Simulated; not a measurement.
# How the geometry moves the gap of Mg2Ge (Fm-3m)

Wanted: the change of the gap of Mg2Ge (Fm-3m) on relaxing cell and ions.

Program: an electronic-structure code. Level of theory: PBE, HSE06 and G0W0, plane waves, PAW. Results are calculated unless marked as measured.

The database entry behind the starting cell differs from later determinations by our own check (0.1 to 0.3 % short, probably kX units), so it need not match the best structure at ambient conditions.

## Step 1: The starting structure

It takes space group Fm-3m (No. 225, cubic). The conventional cell has a = 6.378 Å, b = 6.378 Å, c = 6.378 Å, α = 90.00°, β = 90.00°, γ = 90.00°. Mg has 4 Ge at 2.76 Å nearest. Ge has 8 Mg at 2.76 Å nearest. Farther neighbours are not listed.

The cell and positions come from the Crystallography Open Database and are kept as given unless a step says otherwise.

## Step 2: PBE bands at the given cell

The cheap functional maps the bands first; the places of the edges decide which points the dearer methods must see.

This step: DFT, PBE, plane waves, PAW; PAW set soft_1.

Input file input.yaml:

```yaml
crystal:
  lattice:
    - [0.0, 3.189, 3.189]
    - [3.189, 0.0, 3.189]
    - [3.189, 3.189, 0.0]
  atoms:
    - { symbol: Mg, position: [0.25, 0.25, 0.25] }
    - { symbol: Mg, position: [0.75, 0.75, 0.75] }
    - { symbol: Ge, position: [0.0, 0.0, 0.0] }
kpoints:
  mp_grid: { grid: [6, 6, 6] }
  band_path:
    path:
      - [[0.0, 0.0, 0.0], [0.5, 0.0, 0.5], [0.625, 0.25, 0.625]]
      - [[0.375, 0.375, 0.75], [0.0, 0.0, 0.0], [0.5, 0.5, 0.5], [0.5, 0.25, 0.75], [0.5, 0.0, 0.5]]
    npoints: 10
hamiltonian:
  xc: pbe
  pseudopotentials: { kind: paw, paw: { folder: soft_1 } }
scf:
  occupations: { method: fermi_dirac, width: 0.02 }
  n_extra_bands: 5
output:
  eigenvalues: true
```

Command:

```sh
dft run input.yaml --threads 24 --pin off --max-ram 82944MiB --backend cuda --events-out ev --progress --plain --runs-dir out --devices 1 --max-vram 78GiB
```

Numbers of over 12 decimals in the logs are rounded to 6 here.

The program printed:

```text
scf.n_extra_bands = 5 over 17 filled bands (N_el = 34.0): the run solves 22 bands
GPUs: using 1 of 1 available (devices: 1).
Engine: dft, aarch64-unknown-linux-gnu
Pseudopotentials: kind: paw
Pseudopotential: Mg, paw, valence charge 10, recommended cutoff 420 eV (normal), soft_1/Mg.paw
Pseudopotential: Ge, paw, valence charge 14, recommended cutoff 420 eV (normal), soft_1/Ge.paw
Functional definition: PBE
  parameter kappa = 0.804
  parameter beta = 0.066725
  exchange = pbe_x(kappa = kappa, mu = beta*pi^2/3)
  correlation = pbe_c(beta = beta)
device memory: the entry about to start is reckoned to put 0.9 GiB on a device that reports 175.4 GiB free (of which the cap on the GPU budget leaves the run 78.0 GiB)
GPU FFT provider: cuFFT
GPU libraries: cuBLAS 13.8.1, cuFFT 12.4.0, cuSOLVER 12.3.2
GPU matrix products: emulated (plane waves: as basis.precision tells), large ones in fixed point in workspaces of 1.00 GiB
Crystal: 3 atoms, lattice volume = 64.862 Å³
Basis set: ecut = 420 eV, 1243 PW (Γ)
Bands: 22, of which v1, the nominal top of the filled ones, is band 17 counted from 1 (16 counted from 0)
Symmetry: 48 space group operations
Space group: Fm-3m (ITA 225), of the structure as read, at distance tolerance 4.0e-5 Å
k-points: 16 of 216
Non-local potential: Mg, projectors of the file, l = 0: 3, l = 1: 2, l = 2: 1
Non-local potential: Ge, projectors of the file, l = 0: 2, l = 1: 2, l = 2: 3, l = 3: 1
PAW form: soft (Blöchl's): semilocal exchange-correlation on the pseudo side does not see the compensation charge
PAW one-centre angular grid: Mg, 110 points (default); XC on 64 Gauss nodes
PAW one-centre angular grid: Ge, 590 points (default); XC on 64 Gauss nodes
Initial density: superposition of atomic densities (chi_scale 0.1, normalization cell, long waves kept (reshape's long-wave potential 0.00 eV rms))
Initial wavefunctions: pseudopotential atomic-orbital guess
GPU buffer pool allocated for 32768 grid points (all kernels)
GPU transforms: local potential and band sums: pruned to the plane-wave sphere, on 30×32×32
Functional: x = pbe(κ = 0.804, μ = 0.219515), c = pbe(β = 0.066725)
SCF iter   1: F=—  HF=-8143.435150 eV  |F-HF|=—  |Δ(HF+E_count)|=         —  Δρ=3.29e-2  dr2=5.59e-1  ethr=3.10e-3  ⟨swp⟩=6.1  Hψ=1651  notcnv=0
preconditioner: auto → none  [insulator: Δε(μ)=0.250 eV  Ē_g=8.097 eV  σ=0.020 eV  W_gap=1.00  n_scr=14 (ndim 8)  ℏωp=13.0 eV  f_vac=0.000  D(μ)=0.01/eV (n_scr^D=0)  ε∞_Penn≈3.6]
SCF iter   2: F=—  HF=-8143.371008 eV  |F-HF|=—  |Δ(HF+E_count)|=   6.41e-2  Δρ=1.37e-2  dr2=9.30e-2  ethr=1.64e-3  ⟨swp⟩=2.0  Hψ=701  notcnv=0
SCF iter   3: F=—  HF=-8143.392827 eV  |F-HF|=—  |Δ(HF+E_count)|=   2.18e-2  Δρ=3.11e-3  dr2=5.45e-3  ethr=2.74e-4  ⟨swp⟩=2.0  Hψ=576  notcnv=0
SCF iter   4: F=—  HF=-8143.391742 eV  |F-HF|=—  |Δ(HF+E_count)|=   1.09e-3  Δρ=1.42e-3  dr2=5.73e-4  ethr=1.60e-5  ⟨swp⟩=2.2  Hψ=706  notcnv=0
SCF iter   5: F=—  HF=-8143.392092 eV  |F-HF|=—  |Δ(HF+E_count)|=   3.49e-4  Δρ=2.69e-4  dr2=4.69e-5  ethr=1.68e-6  ⟨swp⟩=2.0  Hψ=496  notcnv=0
SCF iter   6: F=—  HF=-8143.392146 eV  |F-HF|=—  |Δ(HF+E_count)|=   5.44e-5  Δρ=2.01e-5  dr2=1.37e-7  ethr=1.38e-7  ⟨swp⟩=2.0  Hψ=496  notcnv=0
SCF iter   7: F=-8143.392146 eV  HF=-8143.392146 eV  |F-HF|=5.45e-9  |Δ(HF+E_count)|=   9.45e-8  Δρ=4.00e-6  dr2=4.09e-9  ethr=2.94e-10  ⟨swp⟩=4.1  Hψ=1276  notcnv=0
SCF 1 converged in 7 iterations: F = -8143.392146 eV  dr2 = 4.09e-9
[...]
device memory: the entry about to start is reckoned to put 1.4 GiB on a device that reports 175.5 GiB free (of which the cap on the GPU budget leaves the run 78.0 GiB)
NSCF: frozen V_eff on 62 k-points, pencils in batches of 32, up to order 100
SCF converged after 7 iterations
Free energy (F): -8143.392146 eV
Harris-Foulkes:  -8143.392146 eV  (|F-HF|=5.45e-9)
Internal energy: -8143.391996 eV  (E = F + TS)
E sigma→0 (E₀):  -8143.392071 eV
Entropy (-TS):   -0.000150 eV (-0.050 meV/atom)
Fermi energy:    6.964857 eV
--- Per-component energies (eV) ---
  E_band       = -852.472989
  E_kinetic    = 233.397852
  E_local      = -5702.461999  (includes V_loc(G=0)·N_el)
  E_nonlocal   = 607.797584
  E_hartree    = 2261.137154
  E_xc         = -124.947546
  E_vxc        = -133.953665  (∫ρ·V_xc dr)
  E_paw        = -2615.784168  (= ΣΔE_a)
  E_vpaw       = -379.527937  (= ΣTr[D̂ρ^β])
  E_aug_tail   = -0.000322  (compensation charges beyond the density's cutoff)
  E_ewald      = -2802.530551
  E_smearing   = -0.000150  (= −TS)
  E_closure    = -0.000000  (closes the sum)
  Σ components = -8143.392146   (vs F -8143.392146, Δ=0.00e0)
--- Band table (eV; the first three rows and the last of 16) ---
  k-point 0: bands = [... 13 lower, -2.8605, 6.8954, 6.8954, 6.8954, 7.9526, 9.7181, 9.7181, 9.7181, ... 1 higher]
  k-point 1: bands = [... 13 lower, -2.6313, 4.9794, 6.6430, 6.6430, 8.5231, 10.1248, 10.1248, 10.6589, ... 1 higher]
  k-point 2: bands = [... 13 lower, -2.0420, 2.9614, 6.2935, 6.2935, 8.0966, 9.9291, 9.9291, 11.9931, ... 1 higher]
  k-point 15: bands = [... 13 lower, -1.1304, 2.7458, 3.8349, 4.3210, 8.6206, 9.1945, 11.8982, 12.3479, ... 1 higher]
```

Run time: 1.1 s. Hardware: 1 × NVIDIA GB200 (shared by 2 runs) with 24 threads of Arm Neoverse V2, shared host; peak memory 1.1 GiB; 1.9 s of CPU time.

This step gave:

```
filled bands         : 17
gap                  : 0.1388 eV
valence top at       : Γ
conduction bottom at : X
least direct gap     : 1.057 eV
```

The gap is indirect, with the least direct gap 0.92 eV higher.

## Step 3: The relaxed cell

Cell and ions were relaxed with PBE; that run is not shown. It left this cell:

It takes space group Fm-3m (No. 225, cubic). Conventional cell: a = 6.419 Å, b = 6.419 Å, c = 6.419 Å, α = 90.00°, β = 90.00°, γ = 90.00°. Nearest to Mg lie 4 Ge at 2.78 Å. Nearest to Ge lie 8 Mg at 2.78 Å. Farther neighbours are not listed.

## Step 4: PBE at the relaxed cell

The cell differs from the one that the last finished run ended in (a 4.510 → 4.539 Å, b 4.510 → 4.539 Å, c 4.510 → 4.539 Å).

Changes to input.yaml since step 2:

```diff
@@ -2,5 +2,5 @@
   lattice:
-    - [0.0, 3.189, 3.189]
-    - [3.189, 0.0, 3.189]
-    - [3.189, 3.189, 0.0]
+    - [0.0, 3.2094039368, 3.2094039368]
+    - [3.2094039368, 0.0, 3.2094039368]
+    - [3.2094039368, 3.2094039368, 0.0]
   atoms:
```

The program printed:

```text
[...]
GPUs: using 1 of 1 available (devices: 1).
[...]
GPU FFT provider: cuFFT
GPU libraries: cuBLAS 13.8.1, cuFFT 12.4.0, cuSOLVER 12.3.2
[...]
Crystal: 3 atoms, lattice volume = 66.115 Å³
Basis set: ecut = 420 eV, 1291 PW (Γ)
Bands: 22, of which v1, the nominal top of the filled ones, is band 17 counted from 1 (16 counted from 0)
[... 1 set-up line as in the run before ...]
[...]
--- Band table (eV; the first three rows and the last of 16) ---
  k-point 0: bands = [... 13 lower, -2.9563, 6.7180, 6.7180, 6.7180, 7.6681, 9.5002, 9.5002, 9.5002, ... 1 higher]
  k-point 1: bands = [... 13 lower, -2.7320, 4.8073, 6.4678, 6.4678, 8.2646, 9.9031, 9.9031, 10.3952, ... 1 higher]
  k-point 2: bands = [... 13 lower, -2.1575, 2.8237, 6.1215, 6.1215, 7.8389, 9.7232, 9.7232, 11.7642, ... 1 higher]
  k-point 15: bands = [... 13 lower, -1.2739, 2.6111, 3.6885, 4.1836, 8.4342, 8.9627, 11.6528, 12.0828, ... 1 higher]
[key lines of the parts left out:]
SCF converged after 7 iterations
Free energy (F): -8143.395942 eV
Fermi energy:    6.795695 eV
```

The job ended after 1.2 s (1 × NVIDIA GB200 (shared by 2 runs) with 24 threads; peak memory 1.1 GiB; 1.9 s of CPU time).

This step gave:

```yaml
gap: 0.1555 eV
valence_top_at: Γ
conduction_bottom_at: X
least_direct_gap: 0.9501 eV
```

The gap is indirect, with the least direct gap 0.79 eV higher.

## Step 5: HSE06 at the relaxed cell

HSE06 mixes in a quarter of exact exchange at short range. Exchange couples all pairs of k points, which makes a full band path dear, so levels are read on the mesh and at chosen points.

This step: DFT, HSE06, plane waves, PAW; PAW set soft_1.

input.yaml, the sections that differ from step 4:

```yaml
kpoints:
  mp_grid: { grid: [4, 4, 4] }
  band_path:
    path:
      - [0.0, 0.0, 0.0]
      - [0.5, 0.0, 0.5]
      - [0.625, 0.25, 0.625]
      - [0.375, 0.375, 0.75]
      - [0.5, 0.5, 0.5]
      - [0.5, 0.25, 0.75]
    npoints: 1
hamiltonian:
  xc: hse06
  pseudopotentials: { kind: paw, paw: { folder: soft_1 } }
scf:
  occupations: { method: fixed }
  n_extra_bands: 5
# crystal, output: as in step 4
```

The program printed:

```text
[...]
GPUs: using 1 of 1 available (devices: 1).
[...]
davidson cushion auto → on  (no smearing: the cushion is to keep the highest requested band from converging to the state above it; pin scf.eigensolver.cushion to override)
[...]
GPU FFT provider: cuFFT
GPU libraries: cuBLAS 13.8.1, cuFFT 12.4.0, cuSOLVER 12.3.2
[...]
Crystal: 3 atoms, lattice volume = 66.115 Å³
Basis set: ecut = 420 eV, 1291 PW (Γ)
[...]
Fermi energy:    6.465290 eV
[...]
--- Band table (eV; the first three rows and the last of 8) ---
  k-point 0: bands = [... 13 lower, -4.2668, 6.4653, 6.4653, 6.4653, 8.1020, 9.8066, 9.8066, 9.8066, ... 1 higher]
  k-point 1: bands = [... 13 lower, -3.7129, 3.2477, 5.9861, 5.9861, 8.4054, 10.2712, 10.2712, 11.9160, ... 1 higher]
  k-point 2: bands = [... 13 lower, -2.8684, 1.1543, 5.6625, 5.6625, 7.9921, 9.7448, 9.7448, 11.9367, ... 1 higher]
  k-point 7: bands = [... 13 lower, -2.3084, 2.4690, 2.4690, 3.5635, 9.7338, 10.8381, 10.8591, 10.8591, ... 1 higher]
[key lines of the parts left out:]
Free energy (F): -8144.821513 eV
```

The job ended after 3 s (1 × NVIDIA GB200 (shared by 2 runs) with 24 threads; peak memory 1.2 GiB; 10 s of CPU time).

This step gave:

```yaml
gap: 0.5341 eV
valence_top_at: Γ
conduction_bottom_at: X
least_direct_gap: 1.637 eV
```

The gap stands +0.38 eV against PBE.

## Step 6: G0W0 at the relaxed cell

G0W0 replaces the xc potential by the self-energy, built once from these orbitals. Only a window of levels is corrected, while the sums run over the empty bands that the input names. This step takes PAW set soft_1 files.

This step: G0W0 on PBE, plane waves, PAW; PAW set soft_1.

Input file input.yaml:

```yaml
crystal:
  lattice:
    - [0.0, 3.2094039368, 3.2094039368]
    - [3.2094039368, 0.0, 3.2094039368]
    - [3.2094039368, 3.2094039368, 0.0]
  atoms:
    - { symbol: Mg, position: [0.25, 0.25, 0.25] }
    - { symbol: Mg, position: [0.75, 0.75, 0.75] }
    - { symbol: Ge, position: [0.0, 0.0, 0.0] }
kpoints:
  mp_grid: { grid: [4, 4, 4] }
hamiltonian:
  xc: pbe
  pseudopotentials: { kind: paw, paw: { folder: soft_1 } }
scf:
  occupations: { method: fixed }
gw:
  n_empty_bands: 197
  ecut_chi: 120
  qp_bands: [v2, c2]
  qp_kpoints: band_edges
  screening: { model: contour_deformation }
```

The program printed:

```text
GPUs: using 1 of 1 available (devices: 1).
[...]
GPU FFT provider: cuFFT
GPU libraries: cuBLAS 13.8.1, cuFFT 12.4.0, cuSOLVER 12.3.2
[...]
Crystal: 3 atoms, lattice volume = 66.115 Å³
Basis set: ecut = 420 eV, 1291 PW (Γ)
Bands: 21, of which v1, the nominal top of the filled ones, is band 17 counted from 1 (16 counted from 0)
[... 1 set-up line as in the run before ...]
[...]
k-points: 8 of 64
[...]
1    19      9.9451    -5.7097    -4.2009    -9.8387  0.7447     9.8734     9.8733  root
[...]
6    16      4.7589   -13.0276     1.6354   -10.8537  0.7280     4.2127     4.2204  root
     6    17      4.7589   -13.0276     1.6354   -10.8537  0.7280     4.2127     4.2204  root
     6    18      6.8824    -5.0238    -3.4462    -8.3138  0.7658     6.7263     6.7262  root
     6    19      7.2314    -6.6367    -3.5403   -10.1338  0.7601     7.1883     7.1883  root
[key lines of the parts left out:]
SCF converged after 7 iterations
Free energy (F): -8143.240736 eV
Fermi energy:    6.759965 eV
```

The job ended after 2.5 s (1 × NVIDIA GB200 (shared by 2 runs) with 24 threads; peak memory 1.4 GiB; 6.1 s of CPU time).

Numbers from this step:

- bands summed: 214
- RPA ε∞ on this mesh (eigenvalues): 41.93, 41.93, 41.93
- plane waves in the screening matrix: 181
- G0W0 gap on the mesh: 0.4614 eV
- k of the valence top: 0, 0, 0
- k of the conduction bottom: 0, -0.5, -0.5
- starting gap on the mesh: 0.1224 eV
- least direct G0W0 gap on the computed points: 1.542 eV

The gap on the mesh goes from 0.12 eV to 0.46 eV, a correction of +0.34 eV. Between the two edge states, bare exchange in place of the xc potential would open the gap by 4.59 eV, and correlation takes back 4.25 eV. The start differs from the 0.16 eV found before because the density comes from another mesh.

## Step 7: G0W0 at the given cell

input.yaml, the sections that differ from step 6:

```yaml
crystal:
  lattice:
    - [0.0, 3.189, 3.189]
    - [3.189, 0.0, 3.189]
    - [3.189, 3.189, 0.0]
  atoms:
    - { symbol: Mg, position: [0.25, 0.25, 0.25] }
    - { symbol: Mg, position: [0.75, 0.75, 0.75] }
    - { symbol: Ge, position: [0.0, 0.0, 0.0] }
gw:
  n_empty_bands: 193
  ecut_chi: 120
  qp_bands: [v2, c2]
  qp_kpoints: band_edges
  screening: { model: contour_deformation }
# kpoints, hamiltonian, scf: as in step 6
```

The program printed:

```text
GPUs: using 1 of 1 available (devices: 1).
[...]
GPU FFT provider: cuFFT
GPU libraries: cuBLAS 13.8.1, cuFFT 12.4.0, cuSOLVER 12.3.2
[...]
Crystal: 3 atoms, lattice volume = 64.862 Å³
Basis set: ecut = 420 eV, 1243 PW (Γ)
Bands: 21, of which v1, the nominal top of the filled ones, is band 17 counted from 1 (16 counted from 0)
[... 1 set-up line as in the run before ...]
[...]
k-points: 8 of 64
[...]
1    19     10.1600    -5.7729    -4.2111    -9.9193  0.7468    10.0955    10.0954  root
[...]
6    16      4.9103   -13.1297     1.6522   -10.9302  0.7303     4.3559     4.3631  root
     6    17      4.9103   -13.1297     1.6522   -10.9302  0.7303     4.3559     4.3631  root
     6    18      7.0431    -5.0799    -3.4487    -8.3769  0.7673     6.8913     6.8915  root
     6    19      7.4510    -6.6920    -3.5612   -10.2158  0.7623     7.4136     7.4136  root
[key lines of the parts left out:]
SCF converged after 7 iterations
Free energy (F): -8143.237907 eV
Fermi energy:    6.936928 eV
```

It took 2.3 s on 1 × NVIDIA GB200 (shared by 2 runs) with 24 threads; peak memory 1.3 GiB.

Numbers from this step:

| Quantity | Value |
| --- | --- |
| bands summed | 210 |
| RPA ε∞ on this mesh (eigenvalues) | 37.80, 37.80, 37.80 |
| plane waves in the screening matrix | 181 |
| G0W0 gap on the mesh | 0.4563 eV |
| k of the valence top | 0, 0, 0 |
| k of the conduction bottom | 0, -0.5, -0.5 |
| starting gap on the mesh | 0.1062 eV |
| least direct G0W0 gap on the computed points | 1.665 eV |

The gap on the mesh goes from 0.11 eV to 0.46 eV, a correction of +0.35 eV. Between the two edge states, bare exchange in place of the xc potential would open the gap by 4.61 eV, and correlation takes back 4.26 eV. The start differs from the 0.14 eV found before because the density comes from another mesh.

## Step 8: Together

G0W0 rows are gaps on the mesh, lowered by the amount that the mesh misses the start's edges, a rough step that assumes the same correction there.

```
   level  given cell (eV)  relaxed cell (eV)  change (eV)
     PBE             0.14               0.16        +0.02
   HSE06                -               0.53            -
G0W0@PBE             0.46               0.46        +0.01
```

## Step 9: Outcome

```
volume change          : +1.9 %
PBE, given cell        : 0.14 eV
PBE, relaxed cell      : 0.16 eV
HSE06, relaxed cell    : 0.53 eV
G0W0@PBE, relaxed cell : 0.46 eV
G0W0@PBE, given cell   : 0.46 eV
known limits           : not at the basis limit; mesh may overstate the screening; no spin-orbit coupling; coarse k mesh
```

**Reading.** Relaxation changes the volume by +1.9 % and the gap by +0.02 eV (PBE) and +0.01 eV (G0W0@PBE). Bands and cutoff are finite, so the gap is not at the basis limit. The miss can reach some tenths of an eV and take either sign; the mesh is an error of its own. The 4×4×4 mesh is coarse for this cell (its supercell is 18 Å along the shortest edge). The RPA ε∞ on it, from the PBE start, is 37.80; such meshes misread the long-range screening, most where the gap is narrow. The RPA ε∞ on this mesh reaches over 25; with a narrow direct gap a coarse mesh can overstate it, and the correction is then too small. The many-body steps are scalar-relativistic: spin-orbit coupling is not in them.

[Paths, hosts, dates, memory and timing lines, banners, echoed tables and standing remarks are left out of the program output.]

[Logs are printed without paths, hosts, clocks, repeated set-up lines and the standing remarks that a program may print on its own settings, such as how far it seeks lower states.]

[Runs of the session that timed out or met a known fault of the program may be left out.]

[Cells called generated may have been cut or substituted from an entry of the Crystallography Open Database or the Materials Project.]

[Hosts, paths, dates, database ids (printed as entryN), source tags and the programs' standing remarks are cut or masked in the printed files.]
